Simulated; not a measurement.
# Meshes and cutoff for the phonons of AlN (Fm-3m)

Aim: how dense must the meshes and how high the cutoff be for the phonons of AlN (Fm-3m)?

Calculated with an electronic-structure code; DFT LDA, scalar-relativistic, plane waves, PAW; PAW set soft_1.

Most raw output is cut from this account.

**1. The starting structure**

It takes space group Fm-3m (No. 225, cubic). Conventional cell: a = 4.010 Å, b = 4.010 Å, c = 4.010 Å, α = 90.00°, β = 90.00°, γ = 90.00°. Al has 6 N at 2.01 Å nearest. Nearest to N lie 6 Al at 2.01 Å. Farther neighbours and most contacts between anions are not listed.

As a file:

```
Al N
1.0
     0.00000    2.00508    2.00508
     2.00508    0.00000    2.00508
     2.00508    2.00508    0.00000
Al N
1 1
Direct
  0.50000 0.50000 0.50000
  0.00000 0.00000 0.00000
```

**2. Relaxing to small forces for the phonons**

Phonons need a cell at rest on their own settings, so the relaxation is repeated with tight tolerances on forces and stress on the k mesh and occupations of the first response run.

input.yaml reads:

```yaml
crystal:
  lattice:
    - [0.0, 2.0050836306, 2.0050836306]
    - [2.0050836306, 0.0, 2.0050836306]
    - [2.0050836306, 2.0050836306, 0.0]
  atoms:
    - { symbol: Al, position: [0.5, 0.5, 0.5] }
    - { symbol: "N", position: [0.0, 0.0, 0.0] }
kpoints:
  mp_grid: { grid: [12, 12, 12] }
hamiltonian:
  xc: lda
  pseudopotentials: { kind: paw, paw: { folder: soft_1 }, xc_functional: pbe }
scf:
  occupations: { method: fixed }
output:
  forces: true
  stress: true
  eigenvalues: true
relax:
  adjacent_minimum: "off"
  f_tol: 0.001
  max_steps: 60
  cell: { stress_tol: 0.01 }
```

On the command line:

```
$ dft run input.yaml --threads 4 --pin off --max-ram 10240MiB --backend cpu --events-out ev --progress --plain --runs-dir out
```

Run time: 0.89 s. Hardware: 4 threads of Arm Neoverse V1, shared host; peak memory 0.26 GiB; 2.6 s of CPU time.

Little changed from the start: no atom moved by 0.005 Å and no cell edge by 0.1 %.

This step gave:

```
pressure           : 0.006348 GPa
gap on the k-mesh  : 4.711 eV
volume per atom    : 8.061 Å³
direct gap on mesh : 6.113 eV
```

The forces vanish by symmetry and the pressure is 0.006 GPa, within the tolerances set. The cell now holds 8.06 Å³/atom.

**3. Response at finite wavevector**

Stability and thermal properties need the whole zone. Linear response on a 4×4×4 q mesh gives force constants as far as a supercell of that size would, and the tensors from the zone-centre run are typed in so that the long-range dipole term is interpolated apart.

input.yaml reads:

```yaml
crystal:
  lattice:
    - [0.0, 2.0050964203, 2.0050964203]
    - [2.0050964203, 0.0, 2.0050964203]
    - [2.0050964203, 2.0050964203, 0.0]
  atoms:
    - { symbol: Al, position: [0.5, 0.5, 0.5] }
    - { symbol: "N", position: [0.0, 0.0, 0.0] }
kpoints:
  mp_grid: { grid: [12, 12, 12] }
hamiltonian:
  xc: lda
  pseudopotentials: { kind: paw, paw: { folder: soft_1 }, xc_functional: pbe }
scf:
  occupations: { method: fixed }
output:
  eigenvalues: true
phonons:
  method: dfpt
  qmesh: [4, 4, 4]
  temperatures: { t_max: 1000, t_step: 50 }
  qpath:
    path:
      - [[0.0, 0.0, 0.0], [0.5, 0.0, 0.5], [0.625, 0.25, 0.625]]
      - [[0.375, 0.375, 0.75], [0.0, 0.0, 0.0], [0.5, 0.5, 0.5], [0.5, 0.25, 0.75], [0.5, 0.0, 0.5]]
    npoints: 10
  non_analytic_term:
    high_frequency_dielectric_tensor: [[5.0367, 0.0, 0.0], [0.0, 5.0367, 0.0], [0.0, 0.0, 5.0367]]
    born_effective_charges:
      - { species: Al, tensor: [[2.9538, 0.0, 0.0], [0.0, 2.9538, 0.0], [0.0, 0.0, 2.9538]] }
      - { species: "N", tensor: [[-2.9538, 0.0, 0.0], [0.0, -2.9538, 0.0], [0.0, 0.0, -2.9538]] }
    source: "zone-centre run at this cell"
```

It took 34 s on 4 threads; peak memory 0.77 GiB; 2.2 min of CPU time.

This step gave:

```
sum-rule residual before enforcement                    : 1.76e-4 eV/Å²
lowest frequency on the path                            : 0 cm⁻¹
point group                                             : m-3m
highest frequency on the path or at a solved wavevector : 895.5 cm⁻¹
mean frequency                                          : 499.3 cm⁻¹
Debye temperature (second moment)                       : 976 K
logarithmic mean frequency                              : 470.5 cm⁻¹
highest optical mode at the zone centre (no LO-TO term) : 478.1 cm⁻¹
lowest optical zone-centre mode                         : 478.1 cm⁻¹
lowest mode on the q mesh (acoustic modes at Γ apart)   : 219.8 cm⁻¹
zero-point energy per atom                              : 92.86 meV
heat capacity at 300 K                                  : 15.81 J/(mol atoms K)
vibrational entropy at 300 K                            : 10.11 J/(mol atoms K)
```

Frequencies (cm⁻¹) solved at each irreducible wavevector; negative means imaginary. Frequencies by wavevector, by row:

| q in reciprocal lattice units | star | mode 1 | mode 2 | mode 3 | mode 4 | mode 5 | mode 6 |
| --- | --- | --- | --- | --- | --- | --- | --- |
| 0 0 0 | 1 | 0 | 0 | 0 | 478.1 | 478.1 | 478.1 |
| 0 0 0.25 | 8 | 219.8 | 219.8 | 435.1 | 476.5 | 476.5 | 861.5 |
| 0 0 -0.5 | 4 | 310.8 | 310.8 | 459.7 | 459.7 | 688.5 | 764 |
| 0 0.25 0.25 | 6 | 273.9 | 273.9 | 390.1 | 534.5 | 534.5 | 791.1 |
| 0 0.25 -0.5 | 24 | 322.9 | 372.2 | 520 | 532.5 | 610.9 | 739.1 |
| 0 0.25 -0.25 | 12 | 293.8 | 378.7 | 480.6 | 511.8 | 616.1 | 766.7 |
| 0 -0.5 -0.5 | 3 | 334.3 | 334.3 | 476.2 | 581.3 | 581.3 | 731.6 |
| 0.25 -0.5 -0.25 | 6 | 398.2 | 425.9 | 425.9 | 608.8 | 673.5 | 673.5 |

Interpolated from a 4×4×4 q mesh, with the LO-TO term (at Γ the limit along the path; where Γ stands inside the path, tables give the limit on arrival). Phonon branches along the path, in cm⁻¹:

| point | branch 1 | branch 2 | branch 3 | branch 4 | branch 5 | branch 6 |
| --- | --- | --- | --- | --- | --- | --- |
| Γ | 0 | 0 | 0 | 478 | 478 | 896 |
| halfway | 274 | 274 | 390 | 534 | 534 | 791 |
| X | 334 | 334 | 476 | 581 | 581 | 732 |
| halfway | 337 | 372 | 470 | 571 | 611 | 726 |
| U | 339 | 449 | 450 | 543 | 670 | 708 |
| jump to K | 339 | 449 | 450 | 543 | 670 | 708 |
| halfway | 237 | 327 | 450 | 467 | 557 | 817 |
| Γ | 0 | 0 | 0 | 478 | 478 | 896 |
| halfway | 220 | 220 | 435 | 476 | 476 | 862 |
| L | 311 | 311 | 460 | 460 | 688 | 764 |
| halfway | 331 | 371 | 515 | 551 | 620 | 739 |
| W | 398 | 426 | 426 | 609 | 674 | 674 |
| halfway | 369 | 370 | 464 | 595 | 609 | 720 |
| X | 334 | 334 | 476 | 581 | 581 | 732 |

Symmetry leaves 8 wavevectors to solve. The lowest mode among them, the acoustic zeros apart, lies at q = (0, 0, 0.25) and is real, 220 cm⁻¹.

**4. Another q mesh, q mesh 2×2×2**

The q mesh is changed to 2×2×2, to see how far the force constants must reach.

Edit input.yaml of step 3 so:

```diff
@@ -19,3 +19,3 @@
   method: dfpt
-  qmesh: [4, 4, 4]
+  qmesh: [2, 2, 2]
   temperatures: { t_max: 1000, t_step: 50 }
```

Wall time 5.9 s (4 threads); peak memory 0.41 GiB; 21 s of CPU time.

Numbers from this step:

* mean frequency: 494 cm⁻¹
* lowest mode on the q mesh (acoustic modes at Γ apart): 310.8 cm⁻¹

Frequencies (cm⁻¹) solved at each irreducible wavevector; negative means imaginary. Frequencies by wavevector, by row:

| q in reciprocal lattice units | star | mode 1 | mode 2 | mode 3 | mode 4 | mode 5 | mode 6 |
| --- | --- | --- | --- | --- | --- | --- | --- |
| 0 0 0 | 1 | 0 | 0 | 0 | 478.1 | 478.1 | 478.1 |
| 0 0 -0.5 | 4 | 310.8 | 310.8 | 459.7 | 459.7 | 688.5 | 764 |
| 0 -0.5 -0.5 | 3 | 334.3 | 334.3 | 476.2 | 581.3 | 581.3 | 731.6 |

Interpolated from a 2×2×2 q mesh, rough between the solved points, with the LO-TO term (at Γ the limit along the path; where Γ stands inside the path, tables give the limit on arrival). Phonon branches along the path, in cm⁻¹:

| point | branch 1 | branch 2 | branch 3 | branch 4 | branch 5 | branch 6 |
| --- | --- | --- | --- | --- | --- | --- |
| Γ | 0 | 0 | 0 | 478 | 478 | 896 |
| halfway | 276 | 276 | 418 | 524 | 524 | 789 |
| X | 334 | 334 | 476 | 581 | 581 | 732 |
| halfway | 327 | 379 | 473 | 573 | 596 | 717 |
| U | 309 | 462 | 472 | 548 | 632 | 678 |
| jump to K | 309 | 462 | 472 | 548 | 632 | 678 |
| halfway | 245 | 316 | 448 | 466 | 536 | 817 |
| Γ | 0 | 0 | 0 | 478 | 478 | 896 |
| halfway | 226 | 226 | 431 | 466 | 466 | 862 |
| L | 311 | 311 | 460 | 460 | 688 | 764 |
| halfway | 312 | 372 | 512 | 563 | 600 | 714 |
| W | 401 | 434 | 434 | 573 | 646 | 646 |
| halfway | 368 | 370 | 469 | 578 | 598 | 704 |
| X | 334 | 334 | 476 | 581 | 581 | 732 |

The mean frequency is 494.0 cm⁻¹, -5.3 cm⁻¹ against the base run.

The highest branch reaches 896 cm⁻¹ on this path, at Γ. No branch goes imaginary on this path.

**5. Another q mesh, q mesh 3×3×3**

The q mesh is changed to 3×3×3, to see how far the force constants must reach.

Edit input.yaml of step 4 so:

```diff
@@ -19,3 +19,3 @@
   method: dfpt
-  qmesh: [2, 2, 2]
+  qmesh: [3, 3, 3]
   temperatures: { t_max: 1000, t_step: 50 }
```

It took 15 s on 4 threads; peak memory 0.54 GiB.

The mean frequency is 497.9 cm⁻¹, -1.4 cm⁻¹ against the base run.

**6. Another q mesh, q mesh 6×6×6**

The q mesh is changed to 6×6×6, to see how far the force constants must reach.

Edit input.yaml of step 5 so:

```diff
@@ -19,3 +19,3 @@
   method: dfpt
-  qmesh: [3, 3, 3]
+  qmesh: [6, 6, 6]
   temperatures: { t_max: 1000, t_step: 50 }
```

Elapsed: 1.7 min, on 4 threads; peak memory 0.78 GiB.

Frequencies (cm⁻¹) solved at each irreducible wavevector; negative means imaginary. Frequencies by wavevector, by row:

| q in reciprocal lattice units | star | mode 1 | mode 2 | mode 3 | mode 4 | mode 5 | mode 6 |
| --- | --- | --- | --- | --- | --- | --- | --- |
| 0 0 0 | 1 | 0 | 0 | 0 | 478.1 | 478.1 | 478.1 |
| 0 0 0.1667 | 8 | 157.9 | 157.9 | 301.9 | 478.9 | 478.9 | 880.9 |
| 0 0 0.3333 | 8 | 267.6 | 267.6 | 470.5 | 470.5 | 549.4 | 832.6 |
| 0 0 -0.5 | 4 | 310.8 | 310.8 | 459.7 | 459.7 | 688.5 | 764 |
| 0 0.1667 0.1667 | 6 | 211.4 | 211.4 | 280.7 | 506.9 | 506.9 | 842.7 |
| 0 0.1667 0.3333 | 24 | 281.2 | 287.8 | 449.3 | 518.6 | 533.8 | 803.5 |
| 0 0.1667 -0.5 | 24 | 316.9 | 345.6 | 500.4 | 530.6 | 619.5 | 755.9 |
| 0 0.1667 -0.3333 | 24 | 297.6 | 352.6 | 475.9 | 531.3 | 605.8 | 773 |
| 0 0.1667 -0.1667 | 12 | 220 | 295.7 | 413.3 | 467.7 | 544.2 | 836.6 |
| 0 0.3333 0.3333 | 6 | 310.4 | 310.4 | 457.5 | 559.4 | 559.4 | 748.2 |
| 0 0.3333 -0.5 | 24 | 328.8 | 376.9 | 481.7 | 558.8 | 616.4 | 726.8 |
| 0 0.3333 -0.3333 | 12 | 325.8 | 431.9 | 498.3 | 522.1 | 679.7 | 698.8 |
| 0 -0.5 -0.5 | 3 | 334.3 | 334.3 | 476.2 | 581.3 | 581.3 | 731.6 |
| 0.1667 0.3333 -0.5 | 24 | 318.8 | 369.1 | 494.1 | 534.5 | 607.7 | 747.8 |
| 0.1667 0.3333 -0.3333 | 24 | 345.7 | 400.2 | 507.8 | 554.6 | 646.6 | 713.6 |
| 0.1667 -0.5 -0.3333 | 12 | 382 | 389.9 | 453.3 | 604.2 | 632.6 | 705.8 |

The mean frequency is 499.5 cm⁻¹, +0.2 cm⁻¹ against the base run.

**7. The series together**

Times are for 4 threads of Arm Neoverse V1, shared host. The series side by side:

| no. | q mesh | k-mesh | mean frequency (cm⁻¹) | lowest frequency on the path (cm⁻¹) | time | memory (GiB) |
| --- | --- | --- | --- | --- | --- | --- |
| 1 | 2×2×2 | 12×12×12 | 494 | 0 | 5.9 s | 0.41 |
| 2 | 3×3×3 | 12×12×12 | 497.9 | 0 | 15 s | 0.54 |
| 3 | 6×6×6 | 12×12×12 | 499.5 | 0 | 1.7 min | 0.78 |

The phonon density of states has structure finer than the step of the table below, so its rows give means over 50 cm⁻¹, whole bins alone (the curve runs from 5 to 895 cm⁻¹). Peaks (cm⁻¹: height): 2×2×2, 12×12×12 305.0: 0.0239, 485.0: 0.0235, 555.0: 0.0220, 725.0: 0.00872; 3×3×3, 12×12×12 325.0: 0.0305, 485.0: 0.0192, 745.0: 0.0149; 6×6×6, 12×12×12 325.0: 0.0216, 475.0: 0.0269, 725.0: 0.0121.

The runs together. Table of phonon density of states by wavenumber; means over each step; values in 1/cm⁻¹/cell:

| wavenumber (cm⁻¹) | 2×2×2, 12×12×12 | 3×3×3, 12×12×12 | 6×6×6, 12×12×12 |
| --- | --- | --- | --- |
| 50 | 7.4e-5 | 1.1e-4 | 7.8e-5 |
| 100 | 3.3e-4 | 4.4e-4 | 3.3e-4 |
| 150 | 8.2e-4 | 0.00103 | 8.5e-4 |
| 200 | 0.00177 | 0.00203 | 0.00184 |
| 250 | 0.00426 | 0.00402 | 0.00407 |
| 300 | 0.0156 | 0.0129 | 0.0131 |
| 350 | 0.0111 | 0.0146 | 0.0144 |
| 400 | 0.00679 | 0.00684 | 0.00718 |
| 450 | 0.00973 | 0.00988 | 0.00815 |
| 500 | 0.0198 | 0.0178 | 0.0207 |
| 550 | 0.0175 | 0.0154 | 0.0132 |
| 600 | 0.00976 | 0.00957 | 0.00880 |
| 650 | 0.00350 | 0.00506 | 0.00693 |
| 700 | 0.00668 | 0.00313 | 0.00510 |
| 750 | 0.00601 | 0.0103 | 0.00835 |
| 800 | 0.00356 | 0.00440 | 0.00407 |
| 850 | 0.00225 | 0.00213 | 0.00235 |

The runs together, line C_V. The C_V by temperature; values in J/mol-atom/K:

| temperature (K) | 2×2×2, 12×12×12 | 3×3×3, 12×12×12 | 6×6×6, 12×12×12 |
| --- | --- | --- | --- |
| 0 | 0 | 0 | 0 |
| 50 | 0.217 | 0.246 | 0.215 |
| 100 | 2.48 | 2.5 | 2.44 |
| 150 | 6.43 | 6.41 | 6.34 |
| 200 | 10.3 | 10.3 | 10.2 |
| 250 | 13.5 | 13.4 | 13.4 |
| 300 | 15.9 | 15.8 | 15.8 |
| 350 | 17.8 | 17.7 | 17.6 |
| 400 | 19.1 | 19.0 | 19.0 |
| 450 | 20.1 | 20.1 | 20.0 |
| 500 | 20.9 | 20.9 | 20.8 |
| 550 | 21.5 | 21.5 | 21.5 |
| 600 | 22.0 | 22.0 | 22.0 |
| 650 | 22.4 | 22.4 | 22.4 |
| 700 | 22.7 | 22.7 | 22.7 |
| 750 | 23.0 | 23.0 | 23.0 |
| 800 | 23.2 | 23.2 | 23.2 |
| 850 | 23.4 | 23.4 | 23.4 |
| 900 | 23.6 | 23.5 | 23.5 |
| 950 | 23.7 | 23.7 | 23.7 |
| 1000 | 23.8 | 23.8 | 23.8 |

**8. Another k mesh, k-mesh 4×4×4, q mesh 2×2×2**

The k mesh is changed to 4×4×4 on a small fixed q mesh, to find the coarsest that serves.

input.yaml, the sections that differ from step 6:

```yaml
kpoints:
  mp_grid: { grid: [4, 4, 4] }
phonons:
  method: dfpt
  dielectric: true
  rigid_motions: translations
  qmesh: [2, 2, 2]
  temperatures: { t_max: 1000, t_step: 50 }
  qpath:
    path:
      - [[0.0, 0.0, 0.0], [0.5, 0.0, 0.5], [0.625, 0.25, 0.625]]
      - [[0.375, 0.375, 0.75], [0.0, 0.0, 0.0], [0.5, 0.5, 0.5], [0.5, 0.25, 0.75], [0.5, 0.0, 0.5]]
    npoints: 10
# crystal, hamiltonian, scf, output: as in step 6
```

It took 2.7 s on 4 threads; peak memory 0.31 GiB.

The run finished; it serves as a test, and its numbers are not taken as the result.

**9. Another k mesh, k-mesh 6×6×6, q mesh 2×2×2**

The k mesh is changed to 6×6×6 on a small fixed q mesh, to find the coarsest that serves.

Edit input.yaml of step 8 so:

```diff
@@ -9,3 +9,3 @@
 kpoints:
-  mp_grid: { grid: [4, 4, 4] }
+  mp_grid: { grid: [6, 6, 6] }
 hamiltonian:
```

Elapsed: 3.6 s, on 4 threads; peak memory 0.34 GiB.

The run finished; it serves as a test, and its numbers are not taken as the result.

**10. Another k mesh, k-mesh 8×8×8, q mesh 2×2×2**

The k mesh is changed to 8×8×8 on a small fixed q mesh, to find the coarsest that serves.

Edit input.yaml of step 9 so:

```diff
@@ -9,3 +9,3 @@
 kpoints:
-  mp_grid: { grid: [6, 6, 6] }
+  mp_grid: { grid: [8, 8, 8] }
 hamiltonian:
```

Wall time 5.9 s (4 threads); peak memory 0.39 GiB; 20 s of CPU time.

Frequencies (cm⁻¹) solved at each irreducible wavevector; negative means imaginary. Frequencies by wavevector, by row:

| q in reciprocal lattice units | star | mode 1 | mode 2 | mode 3 | mode 4 | mode 5 | mode 6 |
| --- | --- | --- | --- | --- | --- | --- | --- |
| 0 0 0 | 1 | 0 | 0 | 0 | 478.1 | 478.1 | 478.1 |
| 0 0 -0.5 | 4 | 310.8 | 310.8 | 459.4 | 459.4 | 688.5 | 764 |
| 0 -0.5 -0.5 | 3 | 334.3 | 334.3 | 476.2 | 581 | 581 | 731.5 |

The highest optical mode at the zone centre (no LO-TO term) is 478.1 cm⁻¹, -0.0 cm⁻¹ against the base run.

**11. Another k mesh, q mesh 2×2×2**

The k mesh is changed to 12×12×12 on a small fixed q mesh, to find the coarsest that serves.

Edit input.yaml of step 10 so:

```diff
@@ -9,3 +9,3 @@
 kpoints:
-  mp_grid: { grid: [8, 8, 8] }
+  mp_grid: { grid: [12, 12, 12] }
 hamiltonian:
```

The job ended after 7.5 s (4 threads; peak memory 0.42 GiB).

Frequencies (cm⁻¹) solved at each irreducible wavevector; negative means imaginary. Frequencies by wavevector, by row:

| q in reciprocal lattice units | star | mode 1 | mode 2 | mode 3 | mode 4 | mode 5 | mode 6 |
| --- | --- | --- | --- | --- | --- | --- | --- |
| 0 0 0 | 1 | 0 | 0 | 0 | 478.1 | 478.1 | 478.1 |
| 0 0 -0.5 | 4 | 310.8 | 310.8 | 459.7 | 459.7 | 688.5 | 764 |
| 0 -0.5 -0.5 | 3 | 334.3 | 334.3 | 476.2 | 581.3 | 581.3 | 731.6 |

The highest optical mode at the zone centre (no LO-TO term) is 478.1 cm⁻¹, +0.0 cm⁻¹ against the base run.

**12. Another k mesh, k-mesh 18×18×18, q mesh 2×2×2**

The k mesh is changed to 18×18×18 on a small fixed q mesh, to find the coarsest that serves.

Edit input.yaml of step 11 so:

```diff
@@ -9,3 +9,3 @@
 kpoints:
-  mp_grid: { grid: [12, 12, 12] }
+  mp_grid: { grid: [18, 18, 18] }
 hamiltonian:
```

The job ended after 20 s (4 threads; peak memory 0.74 GiB).

Frequencies (cm⁻¹) solved at each irreducible wavevector; negative means imaginary. Frequencies by wavevector, by row:

| q in reciprocal lattice units | star | mode 1 | mode 2 | mode 3 | mode 4 | mode 5 | mode 6 |
| --- | --- | --- | --- | --- | --- | --- | --- |
| 0 0 0 | 1 | 0 | 0 | 0 | 478.1 | 478.1 | 478.1 |
| 0 0 -0.5 | 4 | 310.8 | 310.8 | 459.7 | 459.7 | 688.5 | 764 |
| 0 -0.5 -0.5 | 3 | 334.3 | 334.3 | 476.2 | 581.3 | 581.3 | 731.6 |

The highest optical mode at the zone centre (no LO-TO term) is 478.1 cm⁻¹, -0.0 cm⁻¹ against the base run.

**13. The series together**

Times are for 4 threads of Arm Neoverse V1, shared host. The runs compared:

| no. | k-mesh | lowest mode on the q mesh (acoustic modes at Γ apart) (cm⁻¹) | highest frequency on the path or at a solved wavevector (cm⁻¹) | time | memory (GiB) |
| --- | --- | --- | --- | --- | --- |
| 1 | 8×8×8 | 310.8 | 895.3 | 5.9 s | 0.39 |
| 2 | 12×12×12 | 310.8 | 895.5 | 7.5 s | 0.42 |
| 3 | 18×18×18 | 310.8 | 895.5 | 20 s | 0.74 |

The phonon density of states has structure finer than the step of the table below, so its rows give means over 50 cm⁻¹, whole bins alone (the curve runs from 5 to 895 cm⁻¹). Peaks (cm⁻¹: height): 8×8×8 305.0: 0.0239, 485.0: 0.0235, 555.0: 0.0219, 725.0: 0.00872; 12×12×12 305.0: 0.0239, 485.0: 0.0235, 555.0: 0.0220, 725.0: 0.00872; 18×18×18 305.0: 0.0239, 485.0: 0.0235, 555.0: 0.0220, 725.0: 0.00872.

The runs together. Phonon density of states against wavenumber; means over each step; values in 1/cm⁻¹/cell:

| wavenumber (cm⁻¹) | 8×8×8 | 12×12×12 | 18×18×18 |
| --- | --- | --- | --- |
| 50 | 7.4e-5 | 7.4e-5 | 7.4e-5 |
| 100 | 3.3e-4 | 3.3e-4 | 3.3e-4 |
| 150 | 8.2e-4 | 8.2e-4 | 8.2e-4 |
| 200 | 0.00177 | 0.00177 | 0.00177 |
| 250 | 0.00426 | 0.00426 | 0.00426 |
| 300 | 0.0156 | 0.0156 | 0.0156 |
| 350 | 0.0111 | 0.0111 | 0.0111 |
| 400 | 0.00679 | 0.00679 | 0.00679 |
| 450 | 0.00978 | 0.00973 | 0.00973 |
| 500 | 0.0198 | 0.0198 | 0.0198 |
| 550 | 0.0175 | 0.0175 | 0.0175 |
| 600 | 0.00972 | 0.00976 | 0.00976 |
| 650 | 0.00349 | 0.00350 | 0.00350 |
| 700 | 0.00668 | 0.00668 | 0.00668 |
| 750 | 0.00600 | 0.00601 | 0.00601 |
| 800 | 0.00357 | 0.00356 | 0.00356 |
| 850 | 0.00225 | 0.00225 | 0.00225 |

(Part 1 of 2 ends here.)

[Logs are printed without paths, hosts, clocks, repeated set-up lines and the standing remarks that a program may print on its own settings, such as how far it seeks lower states.]

[Hosts, paths, dates, database ids (printed as entryN), source tags and the programs' standing remarks are cut or masked in the printed files.]
